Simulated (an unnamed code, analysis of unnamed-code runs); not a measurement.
# Charge state 0 of Au_Si in Si (Fd-3m)

Wanted: the geometry of Au_Si at charge 0 in Si (Fd-3m), and the states that it brings. We take a cell of 64 host atoms with 1 Si taken out and 1 Au put in.

Calculated with the unnamed code; plane-wave PAW DFT, PBE; relaxation and single points of a defect supercell.

### 1. The starting structure

The cell holds 64 atoms: 63 Si and 1 Au. Cell: a = 10.940 Å, b = 10.940 Å, c = 10.940 Å, α = 90.0°, β = 90.0°, γ = 90.0°. It derives from Si (space group Fd-3m). Nearest the centre at fractional (0.500, 0.500, 0.500): Au57 at 0.00 Å, Si16 at 2.37 Å, Si38 at 2.37 Å, Si23 at 2.37 Å, Si61 at 2.37 Å, Si28 at 3.87 Å, Si19 at 3.87 Å, Si12 at 3.87 Å.

Known beforehand: the electronic dielectric constant, 12.98, and the static one, 12.98, from a response run on this crystal (DFPT, PBE) at that run's own cell.

The cell's shortest repeat is 10.9 Å.

Spin is on, and the cell's moment is fixed at 1 μB.

### 2. Relaxing the atoms, PBE

Random displacements of about 0.05 Å break the site symmetry at the start, so that the relaxation can reach a distorted minimum if there is one. Forces are taken at the zone centre alone. The electron count is odd, so at least one spin is unpaired; this run locks the moment at 1 μB.

File q0_M1.relax_smeared/input.yaml:

```yaml
crystal:
  lattice:
    - [10.93964194, 0.0, 0.0]
    - [0.0, 10.93964194, 0.0]
    - [0.0, 0.0, 10.93964194]
  atoms:
    - { symbol: Si, position: [0.0, 0.0, 0.0] }
    - { symbol: Si, position: [0.0, 0.25, 0.25] }
    - { symbol: Si, position: [0.25, 0.0, 0.25] }
    - { symbol: Si, position: [0.25, 0.25, 0.0] }
    - { symbol: Si, position: [0.125, 0.125, 0.125] }
    - { symbol: Si, position: [0.125, 0.375, 0.375] }
    - { symbol: Si, position: [0.375, 0.125, 0.375] }
    - { symbol: Si, position: [0.375, 0.375, 0.125] }
    - { symbol: Si, position: [0.0, 0.0, 0.5] }
    - { symbol: Si, position: [0.0, 0.25, 0.75] }
    - { symbol: Si, position: [0.25, 0.0, 0.75] }
    - { symbol: Si, position: [0.25, 0.25, 0.5] }
    - { symbol: Si, position: [0.125, 0.125, 0.625] }
    - { symbol: Si, position: [0.125, 0.375, 0.875] }
    - { symbol: Si, position: [0.375, 0.125, 0.875] }
    - { symbol: Si, position: [0.375, 0.375, 0.625] }
    - { symbol: Si, position: [0.0, 0.5, 0.0] }
    - { symbol: Si, position: [0.0, 0.75, 0.25] }
    - { symbol: Si, position: [0.25, 0.5, 0.25] }
    - { symbol: Si, position: [0.25, 0.75, 0.0] }
    - { symbol: Si, position: [0.125, 0.625, 0.125] }
    - { symbol: Si, position: [0.125, 0.875, 0.375] }
    - { symbol: Si, position: [0.375, 0.625, 0.375] }
    - { symbol: Si, position: [0.375, 0.875, 0.125] }
    - { symbol: Si, position: [0.0, 0.5, 0.5] }
    - { symbol: Si, position: [0.0, 0.75, 0.75] }
    - { symbol: Si, position: [0.25, 0.5, 0.75] }
    - { symbol: Si, position: [0.25, 0.75, 0.5] }
    - { symbol: Si, position: [0.125, 0.625, 0.625] }
    - { symbol: Si, position: [0.125, 0.875, 0.875] }
    - { symbol: Si, position: [0.375, 0.625, 0.875] }
    - { symbol: Si, position: [0.375, 0.875, 0.625] }
    - { symbol: Si, position: [0.5, 0.0, 0.0] }
    - { symbol: Si, position: [0.5, 0.25, 0.25] }
    - { symbol: Si, position: [0.75, 0.0, 0.25] }
    - { symbol: Si, position: [0.75, 0.25, 0.0] }
    - { symbol: Si, position: [0.625, 0.125, 0.125] }
    - { symbol: Si, position: [0.625, 0.375, 0.375] }
    - { symbol: Si, position: [0.875, 0.125, 0.375] }
    - { symbol: Si, position: [0.875, 0.375, 0.125] }
    - { symbol: Si, position: [0.5, 0.0, 0.5] }
    - { symbol: Si, position: [0.5, 0.25, 0.75] }
    - { symbol: Si, position: [0.75, 0.0, 0.75] }
    - { symbol: Si, position: [0.75, 0.25, 0.5] }
    - { symbol: Si, position: [0.625, 0.125, 0.625] }
    - { symbol: Si, position: [0.625, 0.375, 0.875] }
    - { symbol: Si, position: [0.875, 0.125, 0.875] }
    - { symbol: Si, position: [0.875, 0.375, 0.625] }
    - { symbol: Si, position: [0.5, 0.5, 0.0] }
    - { symbol: Si, position: [0.5, 0.75, 0.25] }
    - { symbol: Si, position: [0.75, 0.5, 0.25] }
    - { symbol: Si, position: [0.75, 0.75, 0.0] }
    - { symbol: Si, position: [0.625, 0.625, 0.125] }
    - { symbol: Si, position: [0.625, 0.875, 0.375] }
    - { symbol: Si, position: [0.875, 0.625, 0.375] }
    - { symbol: Si, position: [0.875, 0.875, 0.125] }
    - { symbol: Au, position: [0.5, 0.5, 0.5] }
    - { symbol: Si, position: [0.5, 0.75, 0.75] }
    - { symbol: Si, position: [0.75, 0.5, 0.75] }
    - { symbol: Si, position: [0.75, 0.75, 0.5] }
    - { symbol: Si, position: [0.625, 0.625, 0.625] }
    - { symbol: Si, position: [0.625, 0.875, 0.875] }
    - { symbol: Si, position: [0.875, 0.625, 0.875] }
    - { symbol: Si, position: [0.875, 0.875, 0.625] }
  host:
    repeats: [2, 2, 2]
    atoms:
      - { symbol: Si, position: [0.0, 0.0, 0.0] }
      - { symbol: Si, position: [0.0, 0.5, 0.5] }
      # ... 6 more atoms of the perfect host
basis:
  ecutwfc: 420
  xc_grid: 2
hamiltonian:
  xc: pbe
kpoints:
  mp_grid: { grid: [1, 1, 1] }
magnetization:
  spin_polarized: true
  initial_magnetization: 1
  spin_locking: { lock_magnetization: hard }
scf:
  occupations: { method: fermi_dirac, width: 0.01 }
  max_iter: 80
output:
  forces: true
  charged_corrections:
    epsilon: 12.98
    static_epsilon: 12.98
    defect_position: [0.5, 0.5, 0.5]
relax:
  f_tol: 0.01
  max_steps: 80
  random_displacement: { amplitude: 0.05, seed: 5712 }
checkpoint:
  write: "../q0_M1.relax_smeared.run"
  compress: false
  write_wavefunctions: true
  write_every: 100000
```

Started as:

```sh
dft run input.yaml --threads 4 --pin off --max-ram 8478MiB --backend cpu --events-out ev --progress --plain --runs-dir out
```

Numbers of over 12 decimals in the logs are rounded to 6 here.

What it wrote:

```text
[... repeated set-up lines and file paths are left out, and long positions are rounded to six places ...]
Engine: dft, aarch64-unknown-linux-gnu
Pseudopotentials: kind: paw
Pseudopotential: Si, paw, valence charge 4, recommended cutoff 420 eV (normal), Si.paw
Pseudopotential: Au, paw, valence charge 19, recommended cutoff 420 eV (normal), Au.paw
Functional definition: PBE
  parameter kappa = 0.804
  parameter beta = 0.066725
  exchange = pbe_x(kappa = kappa, mu = beta*pi^2/3)
  correlation = pbe_c(beta = beta)
Crystal: 64 atoms, lattice volume = 1309.210 Å³
Basis set: ecut = 420 eV, 25677 PW (Γ), exchange–correlation on 150×150×150 points (8 copies of the dense FFT grid, shifted against one another)
Bands: 200, of which v1, the nominal top of the filled ones, is band 136 counted from 1 (135 counted from 0)
Symmetry: 1 space group operations
k-points: 1
Non-local potential: Si, projectors of the file, l = 0: 2, l = 1: 2, l = 2: 2
Non-local potential: Au, projectors of the file, l = 0: 3, l = 1: 2, l = 2: 2, l = 3: 1
PAW form: soft (Blöchl's): semilocal exchange-correlation on the pseudo side does not see the compensation charge
PAW one-centre angular grid: Si, 110 points (default); XC on 64 Gauss nodes
PAW one-centre angular grid: Au, 590 points (default); XC on 64 Gauss nodes
Initial density: superposition of atomic densities (chi_scale 0.1, normalization cell, long waves kept (reshape's long-wave potential 0.41 eV rms))
Starting moments: Σ|m| = 1 μB on 64 of 64 sites
Initial wavefunctions: pseudopotential atomic-orbital guess
Functional: x = pbe(κ = 0.804, μ = 0.219515), c = pbe(β = 0.066725)
SCF iter   1: F=—  HF=-53237.841382 eV  |F-HF|=—  |Δ(HF+E_count)|=         —  Δρ=5.73e-2 (↑5.73e-2 ↓5.73e-2)  dr2=6.15e2  dr2_m=1.82e-3  M=1.000 μB ∫|m|=1.000 μB  β_m=0.30  ethr=3.10e-3  ⟨swp⟩=6.0  Hψ=1833  notcnv=0  defer=66
preconditioner: auto → Kerker (q_TF=auto, 2.098 Å⁻¹)  [metal: Δε(μ)=0.020 eV  Ē_g=7.909 eV  σ=0.010 eV  W_gap=0.45  n_scr=202 (ndim 8)  ℏωp=16.6 eV  f_vac=0.000  D(μ)=71.18/eV (n_scr^D=690)]
spin=Collinear: Kerker preconditioning applied to the charge; magnetization (m = ρ↑ − ρ↓) channel mixes plain (no charge-response kernel on spin).
SCF iter   2: F=—  HF=-53202.110730 eV  |F-HF|=—  |Δ(HF+E_count)|=    3.57e1  Δρ=2.01e-2 (↑1.99e-2 ↓2.01e-2)  dr2=3.70e1  dr2_m=1.38e-3  M=1.000 μB ∫|m|=1.001 μB  β_m=0.30  ethr=3.10e-3  ⟨swp⟩=8.0  Hψ=1926  notcnv=0  defer=114
SCF iter   3: F=—  HF=-53199.313642 eV  |F-HF|=—  |Δ(HF+E_count)|=    2.80e0  Δρ=1.46e-2 (↑1.45e-2 ↓1.46e-2)  dr2=1.63e1  dr2_m=2.30e-3  M=1.000 μB ∫|m|=1.003 μB  β_m=0.61  ethr=3.10e-3  ⟨swp⟩=5.0  Hψ=819  notcnv=0  defer=94
SCF iter   4: F=—  HF=-53196.791450 eV  |F-HF|=—  |Δ(HF+E_count)|=    2.52e0  Δρ=4.70e-3 (↑4.70e-3 ↓4.66e-3)  dr2=3.62e0  dr2_m=3.21e-3  M=1.000 μB ∫|m|=1.151 μB  β_m=0.62  ethr=3.10e-3  ⟨swp⟩=2.0  Hψ=766  notcnv=0  defer=94
SCF iter   5: F=—  HF=-53196.514329 eV  |F-HF|=—  |Δ(HF+E_count)|=   2.77e-1  Δρ=1.93e-3 (↑1.93e-3 ↓1.82e-3)  dr2=5.93e-1  dr2_m=2.67e-3  M=1.000 μB ∫|m|=1.305 μB  β_m=0.70  ethr=1.34e-3  ⟨swp⟩=1.5  Hψ=307  notcnv=0  defer=94
SCF iter   6: F=—  HF=-53196.555573 eV  |F-HF|=—  |Δ(HF+E_count)|=   4.12e-2  Δρ=1.31e-3 (↑1.31e-3 ↓1.17e-3)  dr2=1.46e-1  dr2_m=4.13e-3  M=1.000 μB ∫|m|=1.656 μB  β_m=0.85  ethr=2.19e-4  ⟨swp⟩=3.0  Hψ=352  notcnv=0  defer=94
SCF iter   7: F=—  HF=-53196.605793 eV  |F-HF|=—  |Δ(HF+E_count)|=   5.02e-2  Δρ=8.64e-4 (↑8.64e-4 ↓4.07e-4)  dr2=4.40e-2  dr2_m=1.72e-3  M=1.000 μB ∫|m|=2.058 μB  β_m=0.80  ethr=5.40e-5  ⟨swp⟩=3.0  Hψ=725  notcnv=0  defer=94
SCF iter   8: F=—  HF=-53196.607392 eV  |F-HF|=—  |Δ(HF+E_count)|=   1.60e-3  Δρ=3.54e-4 (↑3.54e-4 ↓2.48e-4)  dr2=5.82e-3  dr2_m=5.68e-4  M=1.000 μB ∫|m|=2.174 μB  β_m=0.87  ethr=1.62e-5  ⟨swp⟩=3.0  Hψ=559  notcnv=0  defer=94
SCF iter   9: F=—  HF=-53196.609043 eV  |F-HF|=—  |Δ(HF+E_count)|=   1.65e-3  Δρ=1.82e-4 (↑1.03e-4 ↓1.82e-4)  dr2=2.15e-3  dr2_m=9.73e-5  M=1.000 μB ∫|m|=2.206 μB  β_m=0.82  ethr=2.15e-6  ⟨swp⟩=2.5  Hψ=579  notcnv=0  defer=94
SCF iter  10: F=—  HF=-53196.608348 eV  |F-HF|=—  |Δ(HF+E_count)|=   6.96e-4  Δρ=1.24e-4 (↑1.24e-4 ↓8.81e-5)  dr2=8.04e-4  dr2_m=6.88e-5  M=1.000 μB ∫|m|=2.205 μB  β_m=0.83  ethr=7.95e-7  ⟨swp⟩=2.0  Hψ=502  notcnv=0  defer=94
SCF iter  11: F=—  HF=-53196.608493 eV  |F-HF|=—  |Δ(HF+E_count)|=   1.45e-4  Δρ=6.22e-5 (↑6.22e-5 ↓5.65e-5)  dr2=1.69e-4  dr2_m=2.72e-5  M=1.000 μB ∫|m|=2.213 μB  β_m=0.92  ethr=2.97e-7  ⟨swp⟩=2.0  Hψ=574  notcnv=0  defer=94
SCF iter  12: F=—  HF=-53196.608620 eV  |F-HF|=—  |Δ(HF+E_count)|=   1.27e-4  Δρ=5.11e-5 (↑5.11e-5 ↓2.31e-5)  dr2=4.59e-5  dr2_m=1.51e-5  M=1.000 μB ∫|m|=2.209 μB  β_m=0.96  ethr=6.22e-8  ⟨swp⟩=3.0  Hψ=580  notcnv=0  defer=94
SCF iter  13: F=—  HF=-53196.608713 eV  |F-HF|=—  |Δ(HF+E_count)|=   9.22e-5  Δρ=3.96e-5 (↑3.96e-5 ↓2.25e-5)  dr2=2.08e-5  dr2_m=1.06e-5  M=1.000 μB ∫|m|=2.209 μB  β_m=0.98  ethr=1.69e-8  ⟨swp⟩=3.5  Hψ=728  notcnv=0  defer=94
SCF iter  14: F=—  HF=-53196.608814 eV  |F-HF|=—  |Δ(HF+E_count)|=   1.01e-4  Δρ=3.97e-5 (↑3.97e-5 ↓2.09e-5)  dr2=2.96e-5  dr2_m=9.74e-6  M=1.000 μB ∫|m|=2.211 μB  β_m=0.55  ethr=7.68e-9  ⟨swp⟩=3.5  Hψ=800  notcnv=0  defer=94
SCF iter  15: F=—  HF=-53196.608908 eV  |F-HF|=—  |Δ(HF+E_count)|=   9.40e-5  Δρ=2.76e-5 (↑2.76e-5 ↓1.99e-5)  dr2=6.10e-6  dr2_m=6.24e-6  M=1.000 μB ∫|m|=2.215 μB  β_m=0.99  ethr=7.68e-9  ⟨swp⟩=3.5  Hψ=847  notcnv=0  defer=94
SCF iter  16: F=—  HF=-53196.609006 eV  |F-HF|=—  |Δ(HF+E_count)|=   9.86e-5  Δρ=2.24e-5 (↑2.24e-5 ↓1.21e-5)  dr2=7.57e-6  dr2_m=3.25e-6  M=1.000 μB ∫|m|=2.219 μB  β_m=0.65  ethr=9.23e-10  ⟨swp⟩=6.0  Hψ=1444  notcnv=0
SCF iter  17: F=—  HF=-53196.609059 eV  |F-HF|=—  |Δ(HF+E_count)|=   5.28e-5  Δρ=1.29e-5 (↑1.29e-5 ↓8.62e-6)  dr2=1.50e-6  dr2_m=1.27e-6  M=1.000 μB ∫|m|=2.224 μB  β_m=1.00  ethr=9.23e-10  ⟨swp⟩=2.5  Hψ=1560  notcnv=0
SCF iter  18: F=—  HF=-53196.609067 eV  |F-HF|=—  |Δ(HF+E_count)|=   8.34e-6  Δρ=4.44e-6 (↑4.44e-6 ↓4.07e-6)  dr2=1.10e-6  dr2_m=1.44e-7  M=1.000 μB ∫|m|=2.222 μB  β_m=1.00  ethr=5.54e-10  ⟨swp⟩=5.0  Hψ=1194  notcnv=0
SCF iter  19: F=—  HF=-53196.609066 eV  |F-HF|=—  |Δ(HF+E_count)|=   1.08e-6  Δρ=6.59e-6 (↑6.59e-6 ↓2.23e-6)  dr2=1.08e-6  dr2_m=2.08e-7  M=1.000 μB ∫|m|=2.221 μB  β_m=0.87  ethr=4.06e-10  ⟨swp⟩=4.5  Hψ=1145  notcnv=0
SCF iter  20: F=—  HF=-53196.609069 eV  |F-HF|=—  |Δ(HF+E_count)|=   3.06e-6  Δρ=3.50e-6 (↑3.50e-6 ↓3.19e-6)  dr2=3.22e-7  dr2_m=1.04e-7  M=1.000 μB ∫|m|=2.224 μB  β_m=0.79  ethr=3.98e-10  ⟨swp⟩=5.5  Hψ=1302  notcnv=0
[...]
relax step   3: F+E_penalty+E_count = -53197.64151602 eV  Δ(F+E_penalty+E_count) = -1.009e-2 eV  max|allowed force component| = 5.094e-1 eV/Å  Δτ_max = 0.2000 Å  (10 SCF iters, dr2 threshold 7.34e-6 eV, accepted)
relax step   4: F+E_penalty+E_count = -53197.73255301 eV  Δ(F+E_penalty+E_count) = -9.104e-2 eV  max|allowed force component| = 2.292e-1 eV/Å  Δτ_max = 0.1512 Å  (51 SCF iters, dr2 threshold 2.65e-5 eV, accepted)
relax step   5: F+E_penalty+E_count = -53197.76884119 eV  Δ(F+E_penalty+E_count) = -3.629e-2 eV  max|allowed force component| = 8.317e-2 eV/Å  Δτ_max = 0.0490 Å  (9 SCF iters, dr2 threshold 1.06e-5 eV, accepted)
relax step   6: F+E_penalty+E_count = -53197.77301819 eV  Δ(F+E_penalty+E_count) = -4.177e-3 eV  max|allowed force component| = 4.352e-2 eV/Å  Δτ_max = 0.0186 Å  (8 SCF iters, dr2 threshold 9.11e-7 eV, accepted)
relax step   7: F+E_penalty+E_count = -53197.77447985 eV  Δ(F+E_penalty+E_count) = -1.462e-3 eV  max|allowed force component| = 3.917e-2 eV/Å  Δτ_max = 0.0159 Å  (8 SCF iters, dr2 threshold 2.49e-7 eV, accepted)
relax step   8: F+E_penalty+E_count = -53197.77525005 eV  Δ(F+E_penalty+E_count) = -7.702e-4 eV  max|allowed force component| = 1.292e-2 eV/Å  Δτ_max = 0.0148 Å  (8 SCF iters, dr2 threshold 4.20e-7 eV, accepted)
SCF iter   1: F=—  HF=-53197.776050 eV  |F-HF|=—  |Δ(HF+E_count)|=         —  Δρ=6.40e-5 (↑5.95e-5 ↓6.40e-5)  dr2=2.03e-4  dr2_m=3.45e-6  M=1.000 μB ∫|m|=1.157 μB  β_m=0.30  ethr=1.90e-6  ⟨swp⟩=5.0  Hψ=840  notcnv=0  defer=94
SCF iter   2: F=—  HF=-53197.776032 eV  |F-HF|=—  |Δ(HF+E_count)|=   1.84e-5  Δρ=4.41e-5 (↑4.21e-5 ↓4.41e-5)  dr2=8.55e-5  dr2_m=1.60e-6  M=1.000 μB ∫|m|=1.157 μB  β_m=0.59  ethr=7.50e-8  ⟨swp⟩=2.0  Hψ=464  notcnv=0  defer=94
SCF iter   3: F=—  HF=-53197.775333 eV  |F-HF|=—  |Δ(HF+E_count)|=   6.99e-4  Δρ=7.74e-6 (↑7.74e-6 ↓7.66e-6)  dr2=2.46e-6  dr2_m=8.20e-8  M=1.000 μB ∫|m|=1.157 μB  β_m=0.70  ethr=3.16e-8  ⟨swp⟩=2.0  Hψ=575  notcnv=0  defer=94
SCF iter   4: F=—  HF=-53197.775333 eV  |F-HF|=—  |Δ(HF+E_count)|=   2.52e-7  Δρ=3.05e-6 (↑3.01e-6 ↓3.05e-6)  dr2=8.36e-7  dr2_m=1.67e-8  M=1.000 μB ∫|m|=1.157 μB  β_m=0.66  ethr=9.07e-10  ⟨swp⟩=2.0  Hψ=575  notcnv=0  defer=94
iter 5 did not close the SCF: its close was put off for a magnetic moment that had not settled (scf_convergence_deferred on its scf_iter line)
SCF iter   5: F=-53197.775333 eV  HF=-53197.775333 eV  |F-HF|=1.93e-8  |Δ(HF+E_count)|=   3.14e-8  Δρ=1.04e-6 (↑1.03e-6 ↓1.04e-6)  dr2=6.40e-8  dr2_m=5.21e-9  M=1.000 μB ∫|m|=1.157 μB  β_m=0.69  ethr=3.69e-11  ⟨swp⟩=3.0  Hψ=1396  notcnv=0
iter 6 did not close the SCF: its close was put off for a magnetic moment that had not settled (scf_convergence_deferred on its scf_iter line)
SCF iter   6: F=-53197.775333 eV  HF=-53197.775333 eV  |F-HF|=1.74e-9  |Δ(HF+E_count)|=   1.77e-8  Δρ=5.49e-7 (↑4.45e-7 ↓5.49e-7)  dr2=1.10e-8  dr2_m=1.80e-9  M=1.000 μB ∫|m|=1.157 μB  β_m=0.84  ethr=2.36e-11  ⟨swp⟩=2.0  Hψ=1254  notcnv=0
SCF iter   7: F=-53197.775333 eV  HF=-53197.775333 eV  |F-HF|=6.55e-11  |Δ(HF+E_count)|=   8.05e-9  Δρ=1.68e-7 (↑1.62e-7 ↓1.68e-7)  dr2=1.45e-9  dr2_m=1.72e-10  M=1.000 μB ∫|m|=1.157 μB  ethr=4.05e-12  ⟨swp⟩=2.0  Hψ=980  notcnv=0
SCF 9 converged in 7 iterations: F = -53197.775333 eV  dr2 = 1.45e-9
relax step   9: F+E_penalty+E_count = -53197.77533298 eV  Δ(F+E_penalty+E_count) = -8.294e-5 eV  max|allowed force component| = 2.967e-3 eV/Å  Δτ_max = 0.0031 Å  (7 SCF iters, accepted)
NSCF: frozen V_eff on 1 k-points
the band table was solved once a step of the walk had ended and its energy, with any forces and stress, was formed, with the checks that follow a solve (2111 applications of the Hamiltonian). They found nothing against the state; [...]
SCF converged after 7 iterations
Stability checked in part: among states of this total moment the steps that led to this state did not find it unstable. No probe was made; neither looks for a lower state of another moment (fixed_total_moment; see scf.lower_state_search)
Magnetization: 1.0000 μB (136.0000 up, 135.0000 down)
Absolute magnetization: 1.1652 μB (∫|ρ↑−ρ↓|, with the PAW one-centre terms)
Spin contamination: 0.0037 ħ² per cell (⟨S²⟩ above its minimum at these occupations)
Per-site moments (μB) at R_I (Å): [(0.00280579, 0.978596), (0.000263435, 0.974661), (4.6235680734517916e-5, 0.975852), [... 61 left out ...]
Free energy (F): -53197.775333 eV
Harris-Foulkes:  -53197.775333 eV  (|F-HF|=6.55e-11)
Internal energy: -53197.775319 eV  (E = F + TS)
E sigma→0 (E₀):  -53197.775326 eV
Entropy (-TS):   -0.000014 eV (-0.000 meV/atom)
Fermi energy:    6.802682 (↑ 6.830783, ↓ 6.770217) eV
--- Per-component energies (eV) ---
  E_band       = -186.325111
  E_kinetic    = 3146.662988
  E_local      = -6229.902392  (includes V_loc(G=0)·N_el)
  E_nonlocal   = 1697.552014
  E_hartree    = 2464.300109
  E_xc         = -3698.722986
  E_vxc        = -3212.529319  (∫ρ·V_xc dr)
  E_paw        = -42011.762605  (= ΣΔE_a)
  E_vpaw       = -516.710225  (= ΣTr[D̂ρ^β])
  E_aug_tail   = 0.001878  (compensation charges beyond the density's cutoff)
  E_ewald      = -8565.904325
  E_smearing   = -0.000014  (= −TS)
  E_closure    = 0.000000  (closes the sum)
  Σ components = -53197.775333   (vs F -53197.775333, Δ=0.00e0)
--- Forces (eV/Å), atoms counted from 1 ---
  atom   1  Si     0.00007644     0.00127278    -0.00221609
  atom   2  Si    -0.00022225     0.00084886     0.00072196
  [... 9 atoms left out ...]
  atom  12  Si    -0.00000516     0.00071979    -0.00040074
  [... 3 atoms left out ...]
  atom  16  Si    -0.00009061    -0.00021759     0.00243108
  [... 2 atoms left out ...]
  atom  19  Si    -0.00084044     0.00000252    -0.00079037
  [... 3 atoms left out ...]
  atom  23  Si    -0.00127233     0.00065636     0.00121966
  [... 4 atoms left out ...]
  atom  28  Si    -0.00010993     0.00067751    -0.00177640
  [... 9 atoms left out ...]
  atom  38  Si     0.00078136    -0.00168948     0.00031292
  [... 3 atoms left out ...]
  atom  42  Si    -0.00067505    -0.00060663     0.00004626
  [... 1 atom left out ...]
  atom  44  Si     0.00065700     0.00109050    -0.00296758
  [... 12 atoms left out ...]
  atom  57  Au    -0.00015439     0.00131698    -0.00128098
  [... 3 atoms left out ...]
  atom  61  Si    -0.00066856     0.00003653     0.00169293
  [... 3 atoms left out ...]
  max |Σ_I F_I| component: 1.73e-5 eV/Å
--- Band table (eV) ---
  k-point 0 ↑: bands = ["-100.0600", "-51.4868", "-51.4537", "-51.4430", [... 192 left out ...] "10.9029", "10.9153", "10.9155", "10.9192"]
  k-point 0 ↓: bands = ["-100.0328", "-51.4525", "-51.4365", "-51.4067", [... 192 left out ...] "10.9151", "10.9236", "10.9240", "10.9261"]
--- Relaxed structure (9 steps of the walk, 9 accepted, 0 SCFs on fresh bases) ---
  F+E_penalty+E_count = -53197.77533298 eV   max|allowed force component| = 2.967e-3 eV/Å
  atoms:
    - { symbol: Si, position: [0.000223, -0.000224, -0.000341] }
    - { symbol: Si, position: [0.002401, 0.252246, 0.250881] }
    [... 9 atoms left out ...]
    - { symbol: Si, position: [0.251770, 0.247332, 0.500161] }
    [... 3 atoms left out ...]
    - { symbol: Si, position: [0.380888, 0.363373, 0.627188] }
    [... 2 atoms left out ...]
    - { symbol: Si, position: [0.255778, 0.502048, 0.253082] }
    [... 3 atoms left out ...]
    - { symbol: Si, position: [0.380943, 0.636149, 0.371989] }
    [... 4 atoms left out ...]
    - { symbol: Si, position: [0.251814, 0.752152, 0.499114] }
    [... 9 atoms left out ...]
    - { symbol: Si, position: [0.619525, 0.363472, 0.372037] }
    [... 3 atoms left out ...]
    - { symbol: Si, position: [0.501005, 0.243560, 0.754015] }
    [... 1 atom left out ...]
    - { symbol: Si, position: [0.748613, 0.247402, 0.499144] }
    [... 12 atoms left out ...]
    - { symbol: Au, position: [0.500232, 0.499827, 0.499721] }
    [... 3 atoms left out ...]
    - { symbol: Si, position: [0.619622, 0.636191, 0.627275] }
    [... 3 atoms left out ...]
```

It took 4.7 min on 4 threads of Arm Neoverse V2, shared host; peak memory 1.8 GiB; 18 min of CPU time.

(Part 1 of 2 ends here.)

[Logs are printed without paths, hosts, clocks, repeated set-up lines and the standing remarks that a program may print on its own settings, such as how far it seeks lower states.]

[Hosts, paths, dates, database ids (printed as entryN), source tags and the programs' standing remarks are cut or masked in the printed files.]

[A defect's name tells the site on which it was built; relaxed atoms can leave that site.]

[For some hosts the program warned that the k-mesh of the response run may be too coarse for force constants and the static dielectric constant; such warnings are not shown here.]
